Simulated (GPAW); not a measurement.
# Dielectric function and optical constants of GaSb, part 2 of 2

Aim: the dielectric function of GaSb, and the optical constants that follow from it. The cell comes from an older database entry, whose edges can differ from later determinations, mostly by under a per cent.

GPAW 26.7.0; DFT, PBE, plane-wave PAW (GPAW data sets), scalar-relativistic, RPA, optical limit.

So far. Step 2 (Ground state): The gap, 0.09 eV, is so small that the occupations stay smeared, and the carriers that the smearing makes get a Drude term.

The database entry behind the starting cell differs from later determinations by our own check (about 0.4 % long), so it need not match the best structure at ambient conditions.

## Step 4: Dielectric function, RPA

Local fields let the induced charge screen the field inside the cell, which as a rule lowers ε, most along directions where the density is uneven.

This step: DFT, PBE, plane-wave PAW (GPAW data sets), scalar-relativistic, RPA, optical limit (GPAW 26.7.0).

Contents of df.py:

```python
from gpaw.response.df import DielectricFunction

df = DielectricFunction('full.gpw', frequencies={'type': 'nonlinear', 'domega0': 0.03, 'omega2': 8},
                        ecut=50,
                        eta=0.15,
                        nbands=37,
                        rate=0.1,
                        txt='df.txt')
for direction in ['x', 'z']:
    df.get_dielectric_function(xc='RPA', direction=direction, filename=f'df_{direction}.csv')
```

Started as:

```
$ OMP_NUM_THREADS=1 python df.py
```

Output:

```text
Using integrator: PointIntegrator
NonLinearFrequencyDescriptor(from 0.000 to 59.487 eV, 487 points)
Nonperiodic BCs:  [False False False]
Using integrator: PointIntegrator
NonLinearFrequencyDescriptor(from 0.000 to 59.487 eV, 487 points)
Nonperiodic BCs:  [False False False]
Using integrator: PointIntegrator

Calculating chi0 body with:
    Ground state adapter containing:
    Number of spins: 1
    Number of kpoints: 1000
    Number of irreducible kpoints: 47
    Number of completely occupied states: 6
    Number of partially occupied states: 10

    Linear response parametrization:
    q_c: [0.0, 0.0, 0.0]
    Number of frequency points: 487
    Planewave cutoff: 50.0
    Number of bands: 37
    Number of planewaves: 59
    Broadening (eta): 0.15

Integrating chi0 body.

Symmetries of q_c:
    Direct symmetries (Uq -> q): 24
    Indirect symmetries (TUq -> q): 24
In total 48 allowed symmetries.

47 groups of equivalent kpoints. 95.3% reduction.

Integral kind: spectral function

Calculating chi0 optical extensions with:
    Ground state adapter containing:
    Number of spins: 1
    Number of kpoints: 1000
    Number of irreducible kpoints: 47
    Number of completely occupied states: 6
    Number of partially occupied states: 10

    Linear response parametrization:
    Number of frequency points: 487
    Planewave cutoff: 50.0
    Number of bands: 37
    Number of planewaves: 59
    Broadening (eta): 0.15
Integrating chi0 head and wings.

Symmetries of q_c:
    Direct symmetries (Uq -> q): 24
    Indirect symmetries (TUq -> q): 24
In total 48 allowed symmetries.

47 groups of equivalent kpoints. 95.3% reduction.

Integral kind: spectral function wings

Calculating drude chi0 with:
    Number of frequency points:487
    Plasma frequency decay rate: 0.1 eV

    Ground state adapter containing:
    Number of spins: 1
    Number of kpoints: 1000
    Number of irreducible kpoints: 47
    Number of completely occupied states: 6
    Number of partially occupied states: 10

Symmetries of q_c:
    Direct symmetries (Uq -> q): 24
    Indirect symmetries (TUq -> q): 24
In total 48 allowed symmetries.

47 groups of equivalent kpoints. 95.3% reduction.

Integral kind: intraband
Plasma frequency:
[[0.19+0.j 0.  -0.j 0.  +0.j]
 [0.  -0.j 0.19+0.j 0.  +0.j]
 [0.  +0.j 0.  +0.j 0.19+0.j]]
```

Run time: 9.8 s. Hardware: 1 thread of Intel Xeon Platinum 8488C (Sapphire Rapids), shared host; peak memory 0.3 GiB.

The Im ε, E ∥ x or z has structure finer than the step of the table below, so its rows give means over 0.5 eV, whole bins alone (the curve runs from 0.305 to 14.0 eV). Peaks (eV: height): 1.59: 24.1, 3.59: 25.8, 4.47: 14.5.

Sum at mesh points, not converged in k. Im ε, E ∥ x or z against photon energy; means over each step:

| photon energy (eV) | Im ε, E ∥ x or z |
| --- | --- |
| 1.0 | 7.02 |
| 1.5 | 17.7 |
| 2.0 | 11.8 |
| 2.5 | 12.4 |
| 3.0 | 13.1 |
| 3.5 | 21.5 |
| 4.0 | 11.2 |
| 4.5 | 13.3 |
| 5.0 | 8.99 |
| 5.5 | 5.04 |
| 6.0 | 4.21 |
| 6.5 | 3.51 |
| 7.0 | 2.42 |
| 7.5 | 2.38 |
| 8.0 | 1.59 |
| 8.5 | 1.72 |
| 9.0 | 1.33 |
| 9.5 | 1.15 |
| 10.0 | 0.966 |
| 10.5 | 0.741 |
| 11.0 | 0.643 |
| 11.5 | 0.563 |
| 12.0 | 0.529 |
| 12.5 | 0.504 |
| 13.0 | 0.399 |
| 13.5 | 0.313 |

Values under 1 per cm are given as 1; sum at mesh points, not converged in k. Absorption coefficient, E ∥ x or z against photon energy:

| photon energy (eV) | absorption coefficient, E ∥ x or z (1/cm) |
| --- | --- |
| 0.492 | 67848 |
| 1.010 | 67895 |
| 1.486 | 3.0e5 |
| 1.985 | 3.3e5 |
| 2.508 | 4.3e5 |
| 3.018 | 5.2e5 |
| 3.510 | 1.1e6 |
| 3.980 | 1.0e6 |
| 4.516 | 1.4e6 |
| 4.981 | 1.5e6 |
| 5.515 | 1.3e6 |
| 6.021 | 1.3e6 |
| 6.494 | 1.4e6 |
| 6.985 | 1.3e6 |
| 7.496 | 1.3e6 |
| 8.026 | 1.2e6 |
| 8.516 | 1.2e6 |
| 9.023 | 1.3e6 |
| 9.483 | 1.2e6 |
| 10.026 | 1.2e6 |
| 10.519 | 1.1e6 |
| 11.029 | 1.0e6 |
| 11.479 | 9.7e5 |
| 12.023 | 9.5e5 |
| 12.504 | 8.7e5 |
| 13.000 | 8.6e5 |
| 13.512 | 6.7e5 |

Sum at mesh points, not converged in k. The Im ε, E ∥ x or z by photon energy; read off at these points:

```csv
photon energy (eV),without local fields,with local fields
0.500,8.23,8.14
0.750,4.19,4.04
1.000,6.34,5.90
1.250,12.7,11.7
1.500,23.0,21.1
1.556,25.7,24.0
1.591,25.5,24.1
1.750,15.4,14.7
2.000,13.1,11.9
2.250,13.0,11.6
2.500,14.0,12.0
2.750,16.1,13.7
3.000,14.5,11.7
3.250,21.1,16.3
3.500,29.1,24.2
3.552,29.5,25.7
3.594,28.2,25.8
3.750,16.8,16.7
4.000,11.7,9.95
4.250,14.3,11.6
4.425,16.5,14.2
4.500,15.9,14.5
4.750,11.8,11.6
5.000,9.02,9.15
5.250,5.89,6.08
5.500,5.38,4.88
5.750,5.22,4.96
6.000,4.33,4.16
6.250,3.75,3.59
6.500,3.77,3.79
6.750,2.90,2.98
7.000,2.37,2.33
7.250,2.40,2.20
7.500,2.75,2.59
7.750,1.94,2.00
8.000,1.58,1.49
8.250,1.82,1.57
8.500,1.82,1.79
8.750,1.54,1.71
9.000,1.08,1.25
9.250,1.13,1.11
9.500,1.11,1.14
9.750,1.11,1.18
10.000,0.792,0.945
10.250,0.685,0.735
10.500,0.709,0.768
10.750,0.675,0.708
11.000,0.634,0.626
11.250,0.571,0.589
11.500,0.568,0.580
11.750,0.543,0.527
12.000,0.500,0.563
12.250,0.442,0.467
12.500,0.464,0.529
12.750,0.360,0.484
13.000,0.305,0.398
13.250,0.287,0.328
13.500,0.296,0.304
13.750,0.278,0.319
```

Sum at mesh points, not converged in k. Table of loss function −Im 1/ε at q → 0, E ∥ x or z by energy loss; read off at these points:

energy loss (eV), loss function −Im 1/ε at q → 0, E ∥ x or z and a bar:
```
      0.5       0.06 #
      1.0       0.01 
      1.5       0.02 
      2.0       0.05 
      2.5       0.05 
      3.0       0.05 
      3.5       0.04 
      4.0       0.10 #
      4.5       0.07 #
      5.0       0.07 #
      5.5       0.11 #
      6.0       0.13 #
      6.5       0.14 ##
      7.0       0.16 ##
      7.5       0.22 ##
      8.0       0.23 ##
      8.5       0.31 ###
      9.0       0.27 ###
      9.5       0.38 ####
     10.0       0.36 ####
     10.5       0.53 ######
     11.0       0.65 #######
     11.5       0.87 ##########
     12.0       1.05 ############
     12.5       1.39 ################
     13.0       1.46 ################
     13.5       2.64 ##############################
```

Sum at mesh points, not converged in k. The reflectivity at normal incidence, E ∥ x or z by photon energy; read off at these points:

photon energy (eV), reflectivity at normal incidence, E ∥ x or z (%) and a bar from the least value:
```
    0.500       33.2 #
    0.750       35.9 ###
    1.000       42.0 #########
    1.250       44.2 ###########
    1.500       50.5 #################
    1.750       44.4 ###########
    2.000       39.6 #######
    2.250       39.0 ######
    2.500       39.8 #######
    2.750       41.9 #########
    3.000       39.1 ######
    3.250       45.0 ############
    3.500       53.4 ####################
    3.750       62.0 ############################
    4.000       47.2 ##############
    4.250       44.2 ###########
    4.500       52.3 ###################
    4.750       57.7 ########################
    5.000       60.4 ##########################
    5.250       64.6 ##############################
    5.500       56.8 #######################
    5.750       55.8 ######################
    6.000       55.9 ######################
    6.250       55.4 #####################
    6.500       53.9 ####################
    6.750       57.3 #######################
    6.875       58.9 #########################
    7.000       58.4 ########################
    7.250       52.1 ##################
    7.500       48.0 ##############
    7.750       57.6 #######################
    7.847       58.8 #########################
    8.000       56.9 #######################
    8.250       47.9 ##############
    8.500       46.1 #############
    8.750       48.0 ##############
    9.000       56.2 ######################
    9.250       50.6 #################
    9.500       49.4 ################
    9.750       45.8 ############
   10.000       54.3 ####################
   10.250       54.7 #####################
   10.500       49.7 ################
   10.750       49.3 ################
   11.000       49.4 ################
   11.250       48.5 ###############
   11.500       44.8 ###########
   11.750       43.9 ###########
   12.000       40.9 ########
   12.250       42.1 #########
   12.500       35.3 ###
   12.750       39.8 #######
   13.000       43.1 ##########
   13.250       42.7 #########
   13.500       37.0 ####
   13.750       32.5
```

At chosen wavelengths:

| wavelength (nm) | n | k | R (%) | 1/α |
| --- | --- | --- | --- | --- |
| 1064 | 4.74 | 1.188 | 44.8 | 71 nm |
| 633 | 3.49 | 1.612 | 38.7 | 31 nm |
| 450 | 3.44 | 1.994 | 41.9 | 18 nm |
| 365 | 3.99 | 2.558 | 49.2 | 11 nm |
| 308 | 2.06 | 2.430 | 46.0 | 10 nm |
| 248 | 1.52 | 3.002 | 60.4 | 6.6 nm |
| 193 | 0.94 | 2.026 | 52.3 | 7.6 nm |

In reflection the computed colour is grey: x = 0.310, y = 0.323, luminous reflectivity 39 %.

## Step 5: Results

In words: At this level (PBE, RPA) GaSb is a semimetal or has a tiny gap, with few carriers whose number hangs on mesh and smearing,. The mesh is too coarse to trust the carriers' weight, the reflectivity or the colour to better than tens of per cent. In reflection the computed colour is grey: x = 0.310, y = 0.323, luminous reflectivity 39 %. The carriers' damping of 0.1 eV is typed, not computed; it shapes the response at the lowest energies. Spin-orbit coupling is left out although heavy atoms are present. The gap is so small that the smearing puts carriers across it; at a true gap they would be absent, and excitons are missing too. GPAW's carrier term has the form −ωp²/(ω + i·rate)², which damps like twice the rate and fails at low energy, so the curves leave the lowest energies out. The sum runs over mesh points 0.18 Å⁻¹ apart with no interpolation, so peaks are partly noise of the mesh, and the Drude plasma energy, a sum over the Fermi surface, isn't converged.

[Machine, clock and banner lines and Python warnings are left out of the logs.]

[Logs are printed without paths, hosts, clocks, repeated set-up lines and the standing remarks that a program may print on its own settings, such as how far it seeks lower states.]

[Hosts, paths, dates, database ids (printed as entryN), source tags and the programs' standing remarks are cut or masked in the printed files.]
